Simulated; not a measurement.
## ZnGa2S4: complex band structure

Aim: the decay constants that govern tunnelling through ZnGa2S4.

Program: an electronic-structure code. Level of theory: PBE DFT, plane waves, PAW files, in the first sound run; inputs show where later runs differ. Results are calculated unless marked as measured.

Report form: the programs' logs are mostly left out.

## Step 1: The starting structure

It takes space group I-42m (No. 121, tetragonal). The conventional cell has a = 5.195 Å, b = 5.195 Å, c = 10.772 Å, α = 90.00°, β = 90.00°, γ = 90.00°. Nearest to Zn lie 4 S at 2.33 Å. Nearest to Ga lie 4 S at 2.29 Å. Nearest to S lie 2 Ga at 2.29 Å and 1 Zn at 2.33 Å. Farther neighbours and most contacts between anions are not listed.

## Step 2: Band edges

The energy window and the wavevectors of the next steps follow from the band edges, so these are searched first, off the mesh as well.

The input, input.yaml:

```yaml
crystal:
  lattice:
    - [-2.5973209657, 2.5973209657, 5.3857841633]
    - [2.5973209657, -2.5973209657, 5.3857841633]
    - [2.5973209657, 2.5973209657, -5.3857841633]
  atoms:
    - { symbol: Zn, position: [0.5, 0.5, 0.0] }
    - { symbol: Ga, position: [0.75, 0.25, 0.5] }
    - { symbol: Ga, position: [0.25, 0.75, 0.5] }
    - { symbol: S, position: [0.1163111, 0.1163111, 0.47802199] }
    - { symbol: S, position: [0.36171089, 0.8836889, 0.0] }
    - { symbol: S, position: [0.63828911, 0.63828911, 0.52197801] }
    - { symbol: S, position: [0.8836889, 0.36171089, 0.0] }
kpoints:
  mp_grid: { grid: [6, 6, 6] }
  band_path: { path: [VBM, CBM], npoints: 30 }
scf:
  occupations: { method: fixed }
hamiltonian:
  xc: pbe
output:
  eigenvalues: true
```

The run is started by

```console
$ dft run input.yaml --threads 2 --pin off --max-ram 4096MiB --backend cpu --events-out ev --progress --plain --runs-dir out
```

It took 66 s on 2 threads of Arm Neoverse N1, shared host; peak memory 0.44 GiB; 99 s of CPU time.

This step gave:

| Item | Value |
| --- | --- |
| free energy | -14498.4008 eV |
| Fermi energy | 5.543 eV |
| gap on the k-mesh | 2.004 eV |
| gap on path | 2.004 eV, by band count; negative where bands overlap |
| direct gap on path | 2.004 eV |
| edge places on path | 0, 0 1/A along the path |

Levels at VBM (eV): -6.56, -6.13, -6.05, -6.05, -5.96, -5.96, -5.51, -3.76, -2.93, -2.93, -2.93, -2.57, -2.31, -2.31, -0.23, 0.00, 0.00, 2.00, 3.02, 4.21, 4.74, 5.27, 5.27, 6.20.

The searched edges give 2.00 eV, as on the mesh.

## Step 3: Complex bands, plane (001), k-mesh 5×5×5

This step: PBE DFT, plane waves, PAW files; complex bands by layer matching along the plane's normal.

The same crystal is laid in a cell whose first two vectors span the (001) plane (indices of the standard conventional cell, whose axes can be ordered otherwise than in the bulk input). At fixed energy and wavevector in the plane the solver finds all kz, real and complex. A few wavevectors are listed, (0, 0) and (0.5, 0) in units of the plane's reciprocal vectors; the slowest state needn't be among them.

The input, input.yaml:

```yaml
crystal:
  lattice:
    - [5.1946419314, 0.0, 0.0]
    - [0.0, 5.1946419314, 0.0]
    - [2.5973209657, 2.5973209657, 5.3857841633]
  atoms:
    - { symbol: Zn, position: [0.5, 0.5, 0.0] }
    - { symbol: Ga, position: [0.75, 0.25, 0.5] }
    - { symbol: Ga, position: [0.25, 0.75, 0.5] }
    - { symbol: S, position: [0.36171089, 0.36171089, 0.75460021] }
    - { symbol: S, position: [0.63828911, 0.1163111, 0.24539979] }
    - { symbol: S, position: [0.8836889, 0.8836889, 0.75460021] }
    - { symbol: S, position: [0.1163111, 0.63828911, 0.24539979] }
kpoints:
  mp_grid: { grid: [5, 5, 5] }
scf:
  occupations: { method: fixed }
hamiltonian:
  xc: pbe
output:
  eigenvalues: true
  transmission:
    leads: [[0, 0]]
    kpoints: [[0.0, 0.0], [0.5, 0.0]]
    e_range: [-1.0, 3.0]
    de: 0.08
```

It took 95 s on 2 threads; peak memory 0.85 GiB.

This step gave:

* free energy: -14498.4006 eV
* level to which the leads are filled: 1.002 eV from the Fermi level
* decay constant at the filling level, zone centre: 0.1771 Å⁻¹
* decay constant at the filling level, slowest listed point: 0.1771 Å⁻¹

K parallel (0, 0); values up to 1.5 1/Å, a degenerate pair printed once or twice; energies at which all values exceed this have no row. Table of Im kz of the slowest decaying states by energy, zero at the highest filled level on the SCF mesh:

| energy (eV) | decay 1 (Å⁻¹) | decay 2 (Å⁻¹) | decay 3 (Å⁻¹) | decay 4 (Å⁻¹) |
| --- | --- | --- | --- | --- |
| -1.0000 | 0.199 | 0.276 | 0.421 | 0.434 |
| -0.7600 | 0.112 | 0.317 | 0.429 | 0.433 |
| -0.5200 | 0.348 | 0.430 | 0.432 | 0.864 |
| -0.2800 | 0.370 | 0.426 | 0.432 | 0.834 |
| -0.0400 | 0.0986 | 0.387 | 0.419 | 0.430 |
| 0.2800 | 0.149 | 0.239 | 0.403 | 0.406 |
| 0.5200 | 0.167 | 0.311 | 0.395 | 0.411 |
| 0.7600 | 0.176 | 0.360 | 0.381 | 0.404 |
| 1.0000 | 0.177 | 0.365 | 0.391 | 0.396 |
| 1.2400 | 0.170 | 0.346 | 0.376 | 0.416 |
| 1.4800 | 0.153 | 0.324 | 0.359 | 0.413 |
| 1.7200 | 0.122 | 0.298 | 0.338 | 0.407 |
| 1.9600 | 0.0519 | 0.267 | 0.314 | 0.399 |
| 2.2800 | 0.215 | 0.276 | 0.385 | 0.417 |
| 2.5200 | 0.161 | 0.240 | 0.346 | 0.371 |
| 2.7600 | 0.0660 | 0.195 | 0.254 | 0.354 |
| 3.0000 | 0.0772 | 0.131 | 0.333 | 0.492 |

K parallel (0, 0). Re kz of states that move upwards against energy, zero at the highest filled level on the SCF mesh:

| energy (eV) | channel 1 (Å⁻¹) | channel 2 (Å⁻¹) | channel 3 (Å⁻¹) |
| --- | --- | --- | --- |
| -1.00 | -0.251 | - | - |
| -0.84 | -0.216 | - | - |
| -0.60 | -0.467 | -0.467 | -0.159 |
| -0.44 | -0.364 | -0.364 | -0.116 |
| -0.20 | -0.226 | -0.226 | - |
| -0.04 | -0.0967 | -0.0967 | - |
| 0.12 | - | - | - |
| 0.36 | - | - | - |
| 0.52 | - | - | - |
| 0.68 | - | - | - |
| 0.92 | - | - | - |
| 1.08 | - | - | - |
| 1.32 | - | - | - |
| 1.48 | - | - | - |
| 1.64 | - | - | - |
| 1.88 | - | - | - |
| 2.04 | 0.0476 | - | - |
| 2.20 | 0.117 | - | - |
| 2.44 | 0.189 | - | - |
| 2.60 | 0.234 | - | - |
| 2.84 | -0.527 | 0.303 | - |
| 3.00 | -0.446 | 0.355 | - |

K parallel (0.5, 0); values up to 1.5 1/Å, a degenerate pair printed once or twice; energies at which all values exceed this have no row. Table of Im kz of the slowest decaying states by energy, zero at the highest filled level on the SCF mesh:

| energy (eV) | decay 1 (Å⁻¹) | decay 2 (Å⁻¹) | decay 3 (Å⁻¹) | decay 4 (Å⁻¹) |
| --- | --- | --- | --- | --- |
| -1.00 | 0.176 | 1.01 | - | - |
| -0.84 | 0.228 | 0.988 | 1.48 | - |
| -0.60 | 0.187 | 0.281 | 0.952 | 1.45 |
| -0.36 | 0.274 | 0.318 | 0.916 | 1.43 |
| -0.20 | 0.312 | 0.337 | 0.893 | 1.41 |
| -0.04 | 0.343 | 0.352 | 0.870 | 1.39 |
| 0.20 | 0.370 | 0.379 | 0.836 | 1.36 |
| 0.44 | 0.382 | 0.407 | 0.804 | 1.34 |
| 0.60 | 0.388 | 0.421 | 0.784 | 1.32 |
| 0.76 | 0.392 | 0.434 | 0.764 | 1.30 |
| 1.00 | 0.395 | 0.448 | 0.736 | 1.27 |
| 1.24 | 0.395 | 0.457 | 0.709 | 1.24 |
| 1.40 | 0.393 | 0.461 | 0.692 | 1.22 |
| 1.56 | 0.389 | 0.464 | 0.676 | 1.20 |
| 1.80 | 0.383 | 0.464 | 0.653 | 1.17 |
| 2.04 | 0.373 | 0.460 | 0.630 | 1.14 |
| 2.20 | 0.365 | 0.456 | 0.616 | 1.12 |
| 2.36 | 0.356 | 0.450 | 0.601 | 1.10 |
| 2.60 | 0.340 | 0.438 | 0.578 | 1.06 |
| 2.84 | 0.319 | 0.423 | 0.554 | 1.03 |
| 3.00 | 0.303 | 0.410 | 0.538 | 1.01 |

At the listed wavevectors the last open channel is at -0.04 eV and the next at +2.04 eV on the grid. At +1.00 eV, the grid energy nearest the filling level (the middle of the gap on the SCF mesh), the slowest state at the listed wavevectors decays with κ = 0.177 Å⁻¹, its amplitude falling by e over 5.6 Å. Through 1 nm of this crystal that state's transmission falls by exp(−2 × 0.177 Å⁻¹ × 10 Å) = 0.029.

## Step 4: Decay over the two-dimensional zone

The listed points could miss the slowest state, so one energy near mid-gap is solved on a mesh of 12×12.

Edit input.yaml of step 3 so:

```diff
@@ -21,6 +21,2 @@
   eigenvalues: true
-  transmission:
-    leads: [[0, 0]]
-    kpoints: [[0.0, 0.0], [0.5, 0.0]]
-    e_range: [-1.0, 3.0]
-    de: 0.08
+  transmission: { leads: [[0, 0]], kmesh: [12, 12], e_range: [1.0, 1.01], de: 0.05 }
```

Run time: 3 min. Hardware: 2 threads; peak memory 0.85 GiB.

This step gave:

```
least decay constant on the mesh : 0.1771 Å⁻¹
```

Slowest decay constant (1/Å; 0 where a channel is open) over k1 and k2. At 1.0000 eV from the Fermi level.

Ten even steps from '0' (0.177) to '9' (0.445):
```
444578787544
544456765444
754445554445
975444544457
986544244568
877552025577
986544244568
975444544457
754445554445
544456765444
444578787544
345799899754
```
Columns: k1 (b1) from -0.5 to 0.417; rows upwards: k2 (b2) from -0.5 to 0.417.

The least value on the mesh is 0.177 Å⁻¹ at +1.00 eV. At that energy the listed points give about 0.177 Å⁻¹ by interpolation, so the mesh holds no clearly slower state.

## Step 5: Decaying states in the gap, plane (110), k-mesh 6×6×6

The same for the (110) plane, at (0, 0) and (0.5, 0), to see how the decay depends on direction.

The input, input.yaml:

```yaml
crystal:
  lattice:
    - [6.5191121674, 0.0, 0.0]
    - [2.3798514671, 6.0691952058, 0.0]
    - [2.0696303502, -3.0345976029, 3.6731665355]
  atoms:
    - { symbol: Zn, position: [0.5, 0.5, 0.0] }
    - { symbol: Ga, position: [0.25, 0.25, 0.5] }
    - { symbol: Ga, position: [0.75, 0.75, 0.5] }
    - { symbol: S, position: [0.63828911, 0.1163111, 0.47802199] }
    - { symbol: S, position: [0.36171089, 0.8836889, 0.0] }
    - { symbol: S, position: [0.1163111, 0.63828911, 0.52197801] }
    - { symbol: S, position: [0.8836889, 0.36171089, 0.0] }
kpoints:
  mp_grid: { grid: [6, 6, 6] }
scf:
  occupations: { method: fixed }
hamiltonian:
  xc: pbe
output:
  eigenvalues: true
  transmission:
    leads: [[0, 0]]
    kpoints: [[0.0, 0.0], [0.5, 0.0]]
    e_range: [-1.0, 3.0]
    de: 0.08
```

Run time: 3.4 min. Hardware: 2 threads; peak memory 1.3 GiB; 6.1 min of CPU time.

This step gave:

| Item | Value |
| --- | --- |
| free energy | -14498.4008 eV |
| decay constant at the filling level, zone centre | 0.157 Å⁻¹ |
| decay constant at the filling level, slowest listed point | 0.157 Å⁻¹ |

K parallel (0, 0); values up to 1.5 1/Å, a degenerate pair printed once or twice; energies at which all values exceed this have no row. The Im kz of the slowest decaying states by energy, zero at the highest filled level on the SCF mesh:

| energy (eV) | decay 1 (Å⁻¹) | decay 2 (Å⁻¹) | decay 3 (Å⁻¹) | decay 4 (Å⁻¹) |
| --- | --- | --- | --- | --- |
| -1.00 | 0.156 | 0.244 | 0.356 | 0.859 |
| -0.84 | 0.168 | 0.251 | 0.406 | 0.801 |
| -0.60 | 0.179 | 0.229 | 0.258 | 0.350 |
| -0.36 | 0.157 | 0.263 | 0.282 | 0.395 |
| -0.20 | 0.0758 | 0.238 | 0.265 | 0.497 |
| -0.04 | 0.107 | 0.204 | 0.227 | 0.265 |
| 0.20 | 0.0951 | 0.168 | 0.223 | 0.288 |
| 0.44 | 0.131 | 0.206 | 0.221 | 0.275 |
| 0.60 | 0.144 | 0.218 | 0.225 | 0.275 |
| 0.76 | 0.153 | 0.215 | 0.240 | 0.275 |
| 1.00 | 0.157 | 0.207 | 0.258 | 0.274 |
| 1.24 | 0.152 | 0.195 | 0.271 | 0.272 |
| 1.40 | 0.144 | 0.185 | 0.270 | 0.278 |
| 1.56 | 0.131 | 0.173 | 0.266 | 0.283 |
| 1.80 | 0.0965 | 0.148 | 0.259 | 0.288 |
| 2.04 | 0.112 | 0.247 | 0.290 | 0.598 |
| 2.20 | 0.0717 | 0.234 | 0.290 | 0.566 |
| 2.36 | 0.218 | 0.288 | 0.522 | 0.575 |
| 2.60 | 0.181 | 0.283 | 0.454 | 0.555 |
| 2.84 | 0.121 | 0.274 | 0.391 | 0.532 |
| 3.00 | 0.0436 | 0.265 | 0.356 | 0.516 |

K parallel (0, 0). Table of Re kz of states that move upwards by energy, zero at the highest filled level on the SCF mesh:

| energy (eV) | channel 1 (Å⁻¹) | channel 2 (Å⁻¹) | channel 3 (Å⁻¹) | channel 4 (Å⁻¹) |
| --- | --- | --- | --- | --- |
| -1.00 | -0.426 | -0.284 | 0.544 | 0.550 |
| -0.84 | -0.375 | -0.249 | 0.589 | 0.664 |
| -0.68 | -0.320 | -0.215 | 0.632 | - |
| -0.52 | -0.258 | -0.181 | 0.677 | - |
| -0.36 | -0.178 | -0.141 | 0.730 | - |
| -0.20 | -0.688 | -0.108 | 0.819 | - |
| -0.04 | -0.341 | -0.0455 | - | - |
| 0.12 | - | - | - | - |
| 0.28 | - | - | - | - |
| 0.44 | - | - | - | - |
| 0.60 | - | - | - | - |
| 0.76 | - | - | - | - |
| 0.92 | - | - | - | - |
| 1.08 | - | - | - | - |
| 1.24 | - | - | - | - |
| 1.40 | - | - | - | - |
| 1.56 | - | - | - | - |
| 1.72 | - | - | - | - |
| 1.88 | - | - | - | - |
| 2.04 | 0.0440 | - | - | - |
| 2.20 | 0.110 | - | - | - |
| 2.36 | -0.800 | 0.160 | - | - |
| 2.52 | -0.744 | 0.211 | - | - |
| 2.68 | -0.705 | 0.267 | - | - |
| 2.84 | -0.670 | 0.332 | - | - |
| 3.00 | -0.637 | 0.404 | - | - |

K parallel (0.5, 0); values up to 1.5 1/Å, a degenerate pair printed once or twice; energies at which all values exceed this have no row. Im kz of the slowest decaying states against energy, zero at the highest filled level on the SCF mesh:

| energy (eV) | decay 1 (Å⁻¹) | decay 2 (Å⁻¹) | decay 3 (Å⁻¹) | decay 4 (Å⁻¹) |
| --- | --- | --- | --- | --- |
| -1.00 | 0.0266 | 0.240 | 0.546 | 1.07 |
| -0.84 | 0.240 | 0.333 | 0.553 | 1.03 |
| -0.60 | 0.244 | 0.407 | 0.562 | 0.979 |
| -0.36 | 0.264 | 0.451 | 0.566 | 0.913 |
| -0.20 | 0.0672 | 0.282 | 0.364 | 0.473 |
| -0.04 | 0.137 | 0.278 | 0.465 | 0.525 |
| 0.20 | 0.185 | 0.280 | 0.493 | 0.580 |
| 0.44 | 0.213 | 0.285 | 0.502 | 0.575 |
| 0.60 | 0.224 | 0.288 | 0.503 | 0.572 |
| 0.76 | 0.230 | 0.292 | 0.502 | 0.570 |
| 1.00 | 0.234 | 0.299 | 0.497 | 0.565 |
| 1.24 | 0.231 | 0.305 | 0.487 | 0.560 |
| 1.40 | 0.227 | 0.308 | 0.478 | 0.555 |
| 1.56 | 0.221 | 0.310 | 0.468 | 0.550 |
| 1.80 | 0.209 | 0.312 | 0.449 | 0.540 |
| 2.04 | 0.193 | 0.312 | 0.426 | 0.529 |
| 2.20 | 0.179 | 0.311 | 0.409 | 0.520 |
| 2.36 | 0.162 | 0.308 | 0.389 | 0.510 |
| 2.60 | 0.129 | 0.303 | 0.354 | 0.494 |
| 2.84 | 0.0722 | 0.301 | 0.304 | 0.474 |
| 3.00 | 0.281 | 0.460 | 0.599 | 0.888 |

At the listed wavevectors the last open channel is at -0.04 eV and the next at +2.04 eV on the grid. At +1.00 eV, the grid energy nearest the filling level (the middle of the gap on the SCF mesh), the slowest state at the listed wavevectors decays with κ = 0.157 Å⁻¹, its amplitude falling by e over 6.4 Å; the first such run, plane (001), gave 0.177 Å⁻¹.

## Step 6: A check of the settings: output.transmission.temperature = 200.0

This step: PBE DFT, plane waves, PAW files; complex bands by layer matching along the plane's normal; changed: output.transmission.temperature = 200.0.

This run repeats an earlier one, its twin (the complex run, plane (001)), with one setting changed (output.transmission.temperature; files written aside). It is meant to test how the leads' temperature enters. Where the input is shown as a difference, that is against the step before, not the twin.

The input, input.yaml:

```yaml
crystal:
  lattice:
    - [5.1946419314, 0.0, 0.0]
    - [0.0, 5.1946419314, 0.0]
    - [2.5973209657, 2.5973209657, 5.3857841633]
  atoms:
    - { symbol: Zn, position: [0.5, 0.5, 0.0] }
    - { symbol: Ga, position: [0.75, 0.25, 0.5] }
    - { symbol: Ga, position: [0.25, 0.75, 0.5] }
    - { symbol: S, position: [0.36171089, 0.36171089, 0.75460021] }
    - { symbol: S, position: [0.63828911, 0.1163111, 0.24539979] }
    - { symbol: S, position: [0.8836889, 0.8836889, 0.75460021] }
    - { symbol: S, position: [0.1163111, 0.63828911, 0.24539979] }
kpoints:
  mp_grid: { grid: [5, 5, 5] }
scf:
  occupations: { method: fixed }
hamiltonian:
  xc: pbe
output:
  eigenvalues: true
  transmission:
    leads: [[0, 0]]
    kpoints: [[0.0, 0.0], [0.5, 0.0]]
    e_range: [-1.0, 3.0]
    de: 0.08
    temperature: 200.0
```

The job ended after 92 s (2 threads; peak memory 0.84 GiB; 2.6 min of CPU time).

This step gave:

```
free energy                                               : -14498.4006 eV
decay constant at the filling level, zone centre          : 0.1771 Å⁻¹
decay constant at the filling level, slowest listed point : 0.1771 Å⁻¹
```

K parallel (0, 0); values up to 1.5 1/Å, a degenerate pair printed once or twice; energies at which all values exceed this have no row. Im kz of the slowest decaying states against energy, zero at the highest filled level on the SCF mesh:

| energy (eV) | decay 1 (Å⁻¹) | decay 2 (Å⁻¹) | decay 3 (Å⁻¹) | decay 4 (Å⁻¹) |
| --- | --- | --- | --- | --- |
| -1.00 | 0.199 | 0.276 | 0.421 | 0.434 |
| -0.84 | 0.152 | 0.305 | 0.427 | 0.434 |
| -0.60 | 0.339 | 0.431 | 0.432 | 0.874 |
| -0.36 | 0.364 | 0.427 | 0.433 | 0.844 |
| -0.20 | 0.0391 | 0.377 | 0.424 | 0.432 |
| -0.04 | 0.0986 | 0.387 | 0.419 | 0.430 |
| 0.20 | 0.140 | 0.205 | 0.400 | 0.410 |
| 0.44 | 0.162 | 0.290 | 0.399 | 0.408 |
| 0.60 | 0.171 | 0.329 | 0.390 | 0.411 |
| 0.76 | 0.176 | 0.360 | 0.381 | 0.404 |
| 1.00 | 0.177 | 0.365 | 0.391 | 0.396 |
| 1.24 | 0.170 | 0.346 | 0.376 | 0.416 |
| 1.40 | 0.160 | 0.331 | 0.365 | 0.414 |
| 1.56 | 0.145 | 0.315 | 0.352 | 0.411 |
| 1.80 | 0.106 | 0.288 | 0.331 | 0.405 |
| 2.04 | 0.256 | 0.305 | 0.396 | 0.475 |
| 2.20 | 0.230 | 0.286 | 0.389 | 0.437 |
| 2.36 | 0.199 | 0.265 | 0.380 | 0.395 |
| 2.60 | 0.138 | 0.226 | 0.319 | 0.365 |
| 2.84 | 0.177 | 0.213 | 0.347 | 0.493 |
| 3.00 | 0.0772 | 0.131 | 0.333 | 0.492 |

K parallel (0, 0). The Re kz of states that move upwards by energy, zero at the highest filled level on the SCF mesh:

| energy (eV) | channel 1 (Å⁻¹) | channel 2 (Å⁻¹) | channel 3 (Å⁻¹) |
| --- | --- | --- | --- |
| -1.00 | -0.251 | - | - |
| -0.92 | -0.233 | - | - |
| -0.76 | -0.197 | - | - |
| -0.68 | -0.179 | - | - |
| -0.60 | -0.467 | -0.467 | -0.159 |
| -0.44 | -0.364 | -0.364 | -0.116 |
| -0.36 | -0.319 | -0.319 | -0.0899 |
| -0.28 | -0.274 | -0.274 | -0.0556 |
| -0.12 | -0.171 | -0.171 | - |
| -0.04 | -0.0967 | -0.0967 | - |
| 0.12 | - | - | - |
| 0.20 | - | - | - |
| 0.28 | - | - | - |
| 0.44 | - | - | - |
| 0.52 | - | - | - |
| 0.60 | - | - | - |
| 0.76 | - | - | - |
| 0.84 | - | - | - |
| 0.92 | - | - | - |
| 1.08 | - | - | - |
| 1.16 | - | - | - |
| 1.24 | - | - | - |
| 1.40 | - | - | - |
| 1.48 | - | - | - |
| 1.56 | - | - | - |
| 1.72 | - | - | - |
| 1.80 | - | - | - |
| 1.88 | - | - | - |
| 2.04 | 0.0476 | - | - |
| 2.12 | 0.0879 | - | - |
| 2.28 | 0.143 | - | - |
| 2.36 | 0.166 | - | - |
| 2.44 | 0.189 | - | - |
| 2.60 | 0.234 | - | - |
| 2.68 | 0.256 | - | - |
| 2.76 | 0.279 | - | - |
| 2.92 | -0.479 | 0.328 | - |
| 3.00 | -0.446 | 0.355 | - |

K parallel (0.5, 0); values up to 1.5 1/Å, a degenerate pair printed once or twice; energies at which all values exceed this have no row. Im kz of the slowest decaying states against energy, zero at the highest filled level on the SCF mesh:

(Unchanged from step 3.)

The temperature enters the conductance and not T(E) itself. No conductance was computed here for it to change.

## Step 7: Outcome

```json
{
 "band gap": "2.00 eV",
 "least decay constant at mid-gap, normal to (001)": "0.177 Å⁻¹",
 "least decay constant at mid-gap, normal to (110)": "0.157 Å⁻¹",
 "least decay constant on a mesh, normal to (001)": "0.177 Å⁻¹"
}
```

In words: With PBE, the slowest decay at the wavevectors tried is κ = 0.157 Å⁻¹, normal to (110). Through such a film the transmission near mid-gap falls as exp(−2κd), a factor of ten every 7.3 Å. The directions tried decay at nearly the same rate. A free electron under a barrier of half the gap would need a mass of 0.094 mₑ to decay at this rate. A semilocal functional narrows gaps, so real decay constants are likely larger.

[Logs are printed without paths, hosts, clocks, repeated set-up lines and the standing remarks that a program may print on its own settings, such as how far it seeks lower states.]

[Hosts, paths, dates, database ids (printed as entryN), source tags and the programs' standing remarks are cut or masked in the printed files.]
